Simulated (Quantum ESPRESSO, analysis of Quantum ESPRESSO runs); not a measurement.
# Vacancy formation of the monovacancy in W (PBE) (Quantum ESPRESSO), part 2 of 2

How near does this set-up come to the measured vacancy formation? Subject: monovacancy in W. Set-up: PBE, GBRV 1.5 PBE, 32-site cell, measured lattice, k: 4x4x4. The model is a cell of 32 host atoms with 1 W taken out. The formation energy is the energy of the cell with the vacancy less that of the same number of atoms in the perfect cell.

Quantum ESPRESSO 7.5; PBE, GBRV 1.5 PBE, 32-site cell, measured lattice, k: 4x4x4.

So far: The starting structure; Relaxation, charge 0.

### Step 3. Defect-free supercell

The perfect cell is run with the same cutoff and k-points as the defect cell, so that sampling errors largely cancel in the difference.

This step: Quantum ESPRESSO plane-wave DFT, PBE, GBRV 1.5 PBE potentials; single point of a defect-free cell.

System of this step: It takes space group Im-3m (No. 229, cubic). The conventional cell has a = 3.165 Å, b = 3.165 Å, c = 3.165 Å, α = 90.00°, β = 90.00°, γ = 90.00°. Nearest to W lie 8 W at 2.74 Å.

Input file pw.in:

```
&CONTROL
  calculation = 'scf'
  prefix = 'pwscf'
  outdir = './tmp'
  pseudo_dir = './pseudo'
  tprnfor = .true.
  disk_io = 'low'
/
&SYSTEM
  ibrav = 0
  nat = 32
  ntyp = 1
  ecutwfc = 45
  ecutrho = 360
  nbnd = 291
  occupations = 'smearing'
  smearing = 'mv'
  degauss = 0.00734986
/
&ELECTRONS
  conv_thr = 3d-08
  electron_maxstep = 100
  mixing_beta = 0.5
/
ATOMIC_SPECIES
W    183.8400 w_pbe_v1.2.uspp.F.UPF
CELL_PARAMETERS angstrom
   0.0000000000    6.3293800000    6.3293800000
   6.3293800000    0.0000000000    6.3293800000
   6.3293800000    6.3293800000    0.0000000000
ATOMIC_POSITIONS crystal
W      0.0000000000    0.0000000000    0.0000000000
W      0.1250000000    0.1250000000    0.1250000000
W      0.2500000000    0.2500000000    0.2500000000
W      0.3750000000    0.3750000000    0.3750000000
W      0.0000000000    0.0000000000    0.5000000000
W      0.1250000000    0.1250000000    0.6250000000
W      0.2500000000    0.2500000000    0.7500000000
W      0.3750000000    0.3750000000    0.8750000000
[... 18 atom lines left out ...]
W      0.7500000000    0.7500000000    0.2500000000
W      0.8750000000    0.8750000000    0.3750000000
W      0.5000000000    0.5000000000    0.5000000000
W      0.6250000000    0.6250000000    0.6250000000
W      0.7500000000    0.7500000000    0.7500000000
W      0.8750000000    0.8750000000    0.8750000000
K_POINTS automatic
4 4 4 0 0 0
```

Command:

```
> OMP_NUM_THREADS=1 mpirun -n 4 pw.x -nk 4 -in pw.in > pw.out
```

What it wrote:

```text
[banner, memory and clock lines left out]
          URL

     Found identity + (  0.1250  0.1250  0.1250) symmetry
     This is a supercell, fractional translations are disabled
     Message from routine setup:
     using ibrav=0 with symmetry is DISCOURAGED, use correct ibrav instead

     G-vector sticks info

     bravais-lattice index     =            0
     lattice parameter (alat)  =      16.9151  a.u.
     unit-cell volume          =    3422.2372 (a.u.)^3
     number of atoms/cell      =           32
     number of atomic types    =            1
     number of electrons       =       448.00
     number of Kohn-Sham states=          291
     kinetic-energy cutoff     =      45.0000  Ry
     charge density cutoff     =     360.0000  Ry
     scf convergence threshold =      3.0E-08
     mixing beta               =       0.5000
     number of iterations used =            8  plain     mixing
     Exchange-correlation= SLA  PW   PBE  PBE
                           (   1   4   3   4   0   0   0)

     celldm(1)=  16.915118  celldm(2)=   0.000000  celldm(3)=   0.000000
     celldm(4)=   0.000000  celldm(5)=   0.000000  celldm(6)=   0.000000

     crystal axes: (cart. coord. in units of alat)
               a(1) = (   0.000000   0.707107   0.707107 )
               a(2) = (   0.707107   0.000000   0.707107 )
               a(3) = (   0.707107   0.707107   0.000000 )

     reciprocal axes: (cart. coord. in units 2 pi/alat)
               b(1) = ( -0.707107  0.707107  0.707107 )
               b(2) = (  0.707107 -0.707107  0.707107 )
               b(3) = (  0.707107  0.707107 -0.707107 )

     PseudoPot. # 1 for W  read from file:
     w_pbe_v1.2.uspp.F.UPF
     Pseudo is Ultrasoft + core correction, Zval = 14.0
     Generated by new atomic code, or converted to UPF format
     Using radial grid of  923 points,  8 beta functions with:
                l(1) =   0
                l(2) =   0
                l(3) =   0
                l(4) =   1
                l(5) =   1
                l(6) =   2
                l(7) =   2
                l(8) =   3
     Q(r) pseudized with  6 coefficients,  rinner =    1.350   1.350   1.350
                                                       1.350   1.350   1.350
                                                       1.350

     atomic species   valence    mass     pseudopotential
     W                14.00   183.84000     W ( 1.00)

     48 Sym. Ops., with inversion, found

   Cartesian axes

     site n.     atom                  positions (alat units)
         1        W      tau(   1) = (   0.0000000   0.0000000   0.0000000  )
         2        W      tau(   2) = (   0.1767767   0.1767767   0.1767767  )
         3        W      tau(   3) = (   0.3535534   0.3535534   0.3535534  )
         4        W      tau(   4) = (   0.5303301   0.5303301   0.5303301  )
         5        W      tau(   5) = (   0.3535534   0.3535534   0.0000000  )
         6        W      tau(   6) = (   0.5303301   0.5303301   0.1767767  )
         7        W      tau(   7) = (   0.7071068   0.7071068   0.3535534  )
         8        W      tau(   8) = (   0.8838835   0.8838835   0.5303301  )
         9        W      tau(   9) = (   0.3535534   0.0000000   0.3535534  )
        10        W      tau(  10) = (   0.5303301   0.1767767   0.5303301  )
[...]
28        W      tau(  28) = (   0.8838835   0.8838835   1.2374369  )
        29        W      tau(  29) = (   0.7071068   0.7071068   0.7071068  )
        30        W      tau(  30) = (   0.8838835   0.8838835   0.8838835  )
        31        W      tau(  31) = (   1.0606602   1.0606602   1.0606602  )
        32        W      tau(  32) = (   1.2374369   1.2374369   1.2374369  )

     number of k points=     8  Marzari-Vanderbilt smearing, width (Ry)=  0.0073
                       cart. coord. in units 2pi/alat
        k(    1) = (   0.0000000   0.0000000   0.0000000), wk =   0.0312500
        k(    2) = (   0.1767767   0.1767767  -0.1767767), wk =   0.2500000
        k(    3) = (  -0.3535534  -0.3535534   0.3535534), wk =   0.1250000
        k(    4) = (   0.3535534   0.0000000   0.0000000), wk =   0.1875000
        k(    5) = (  -0.1767767  -0.5303301   0.5303301), wk =   0.7500000
        k(    6) = (   0.0000000  -0.3535534   0.3535534), wk =   0.3750000
        k(    7) = (  -0.7071068   0.0000000   0.0000000), wk =   0.0937500
        k(    8) = (  -0.7071068   0.3535534   0.0000000), wk =   0.1875000

     Dense  grid:   394373 G-vectors     FFT dimensions: ( 108, 108, 108)

     Smooth grid:   139559 G-vectors     FFT dimensions: (  75,  75,  75)

     Initial potential from superposition of free atoms

     starting charge     444.7891, renormalised to     448.0000

     negative rho (up, down):  2.028E+00 0.000E+00
     Starting wfcs are  416 randomized atomic wfcs

     Self-consistent Calculation

     iteration #  1     ecut=    45.00 Ry     beta= 0.50
     Davidson diagonalization with overlap
     ethr =  1.00E-02,  avg # of iterations =  2.0

     Threshold (ethr) on eigenvalues was too large:
     Diagonalizing with lowered threshold

     Davidson diagonalization with overlap
     ethr =  3.59E-04,  avg # of iterations =  1.2

     negative rho (up, down):  2.075E+00 0.000E+00

[...]
ethr =  1.88E-06,  avg # of iterations =  4.5

     negative rho (up, down):  2.166E+00 0.000E+00

     total energy              =   -5092.49500939 Ry
     estimated scf accuracy    <       0.00068694 Ry

     iteration #  5     ecut=    45.00 Ry     beta= 0.50
     Davidson diagonalization with overlap
     ethr =  1.53E-07,  avg # of iterations =  3.8

     negative rho (up, down):  2.164E+00 0.000E+00

     total energy              =   -5092.49503871 Ry
     estimated scf accuracy    <       0.00020661 Ry

     iteration #  6     ecut=    45.00 Ry     beta= 0.50
     Davidson diagonalization with overlap
     ethr =  4.61E-08,  avg # of iterations =  2.1

     negative rho (up, down):  2.162E+00 0.000E+00

     total energy              =   -5092.49506905 Ry
     estimated scf accuracy    <       0.00002290 Ry

     iteration #  7     ecut=    45.00 Ry     beta= 0.50
     Davidson diagonalization with overlap
     ethr =  5.11E-09,  avg # of iterations =  3.5

     negative rho (up, down):  2.156E+00 0.000E+00

     total energy              =   -5092.49507701 Ry
     estimated scf accuracy    <       0.00000668 Ry

     iteration #  8     ecut=    45.00 Ry     beta= 0.50
     Davidson diagonalization with overlap
     ethr =  1.49E-09,  avg # of iterations =  3.5

     negative rho (up, down):  2.156E+00 0.000E+00

     total energy              =   -5092.49507411 Ry
     estimated scf accuracy    <       0.00001505 Ry

     iteration #  9     ecut=    45.00 Ry     beta= 0.50
     Davidson diagonalization with overlap
     ethr =  1.49E-09,  avg # of iterations =  2.2

     negative rho (up, down):  2.157E+00 0.000E+00

     total energy              =   -5092.49507316 Ry
     estimated scf accuracy    <       0.00000466 Ry

     iteration # 10     ecut=    45.00 Ry     beta= 0.50
     Davidson diagonalization with overlap
     ethr =  1.04E-09,  avg # of iterations =  2.0

     negative rho (up, down):  2.158E+00 0.000E+00

     total energy              =   -5092.49507320 Ry
     estimated scf accuracy    <       0.00000073 Ry

     iteration # 11     ecut=    45.00 Ry     beta= 0.50
     Davidson diagonalization with overlap
     ethr =  1.63E-10,  avg # of iterations =  2.0

     negative rho (up, down):  2.158E+00 0.000E+00

     End of self-consistent calculation

          k = 0.0000 0.0000 0.0000 ( 17477 PWs)   bands (ev):

   -51.5215 -51.4331 -51.4331 -51.4331 -51.4331 -51.4331 -51.4331 -51.4331
   -51.4331 -51.3963 -51.3963 -51.3963 -51.3963 -51.3963 -51.3963 -51.3872
   -51.3872 -51.3872 -51.3872 -51.3872 -51.3872 -51.3781 -51.3781 -51.3502
   -51.3502 -51.3502 -51.3502 -51.3502 -51.3502 -51.3502 -51.3502 -51.2875
   -16.3719 -16.3719 -16.3719 -16.3719 -16.3719 -16.3719 -16.0213 -16.0213
   -16.0213 -16.0213 -16.0213 -16.0213 -16.0213 -16.0213 -16.0213 -16.0213
   -16.0213 -16.0213 -16.0213 -16.0213 -16.0213 -16.0213 -15.9830 -15.9830
   -15.9830 -15.9371 -15.9371 -15.9371 -15.9371 -15.9371 -15.9371 -15.9371
   -15.9371 -15.7785 -15.7785 -15.7785 -15.7785 -15.7785 -15.7785 -15.7355
   -15.7355 -15.7355 -15.7354 -15.7354 -15.7354 -15.5288 -15.5288 -15.5288
[...]
26.1763  26.1763  26.1763

          k = 0.1768 0.1768-0.1768 ( 17420 PWs)   bands (ev):

[...]
26.4315  26.4336  26.4344

          k =-0.3536-0.3536 0.3536 ( 17436 PWs)   bands (ev):

[...]
26.6363  26.6363  26.7607

          k = 0.3536 0.0000 0.0000 ( 17518 PWs)   bands (ev):

[...]
26.2906  26.2906  26.2908

          k =-0.1768-0.5303 0.5303 ( 17463 PWs)   bands (ev):

[...]
26.2423  26.8946  26.8946

          k = 0.0000-0.3536 0.3536 ( 17422 PWs)   bands (ev):

[...]
26.4198  26.5111  26.5111

          k =-0.7071 0.0000 0.0000 ( 17446 PWs)   bands (ev):

[...]
26.5140  26.5141  26.8448

          k =-0.7071 0.3536 0.0000 ( 17448 PWs)   bands (ev):

[...]
24.0678  24.0678  24.0678  24.0678  25.1396  25.1396  25.1396  25.1396
    25.1396  25.1396  25.1396  25.1396  25.4256  25.4256  25.4256  25.4256
    25.5354  25.5354  25.5354  25.5354  25.6950  25.6950  25.6950  25.6950
    25.8636  25.8636  25.8636  25.8636  25.8636  25.8636  25.8636  25.8636
    25.9215  25.9215  25.9215  25.9215  25.9215  25.9215  25.9215  25.9215
    27.5239  27.5239  27.5240

     the Fermi energy is    22.7374 ev

!    total energy              =   -5092.49507333 Ry
     estimated scf accuracy    <          7.4E-09 Ry
     smearing contrib. (-TS)   =      -0.00397263 Ry
     internal energy E=F+TS    =   -5092.49110070 Ry

     The total energy is F=E-TS. E is the sum of the following terms:
     one-electron contribution =    -455.70719792 Ry
     hartree contribution      =     500.36092201 Ry
     xc contribution           =   -1320.46329250 Ry
     ewald contribution        =   -3816.68153229 Ry

     convergence has been achieved in  11 iterations

     negative rho (up, down):  2.158E+00 0.000E+00

     Forces acting on atoms (cartesian axes, Ry/au):

     atom    1 type  1   force =     0.00000000    0.00000000    0.00000000
     atom    2 type  1   force =    -0.00000204   -0.00000204   -0.00000204
     atom    3 type  1   force =    -0.00000000   -0.00000000    0.00000000
     atom    4 type  1   force =     0.00000548    0.00000548    0.00000548
     atom    5 type  1   force =    -0.00000000    0.00000000   -0.00000000
     atom    6 type  1   force =     0.00000204    0.00000204   -0.00000204
     atom    7 type  1   force =    -0.00000000    0.00000000    0.00000468
     atom    8 type  1   force =    -0.00000548   -0.00000548    0.00000548
     atom    9 type  1   force =    -0.00000000    0.00000000    0.00000000
     atom   10 type  1   force =     0.00000204   -0.00000204    0.00000204
[...]
atom   28 type  1   force =    -0.00000204   -0.00000204    0.00000204
     atom   29 type  1   force =     0.00000000    0.00000000    0.00000000
     atom   30 type  1   force =    -0.00000548   -0.00000548   -0.00000548
     atom   31 type  1   force =     0.00000000    0.00000000   -0.00000000
     atom   32 type  1   force =     0.00000204    0.00000204    0.00000204

     Total force =     0.000031     Total SCF correction =     0.000164
     SCF correction compared to forces is large: reduce conv_thr to get better values
```

Wall time 16 min (4 MPI ranks of Arm Neoverse V1, shared host); peak memory 5 GiB; 64 min of CPU time.

### Step 4. Outcome

This set-up is not sound: off the functional's own lattice the cell is under pressure, and the pressure times the atomic volume enters this difference of energies. For the record: Vacancy formation energy: computed 2.94 eV, measured 3.5 to 4.1 eV; 0.56 eV outside the range, below it.

[Logs are printed without paths, hosts, clocks, repeated set-up lines and the standing remarks that a program may print on its own settings, such as how far it seeks lower states.]

[Hosts, paths, dates, database ids (printed as entryN), source tags and the programs' standing remarks are cut or masked in the printed files.]

[For some hosts the program warned that the k-mesh of the response run may be too coarse for force constants and the static dielectric constant; such warnings are not shown here.]
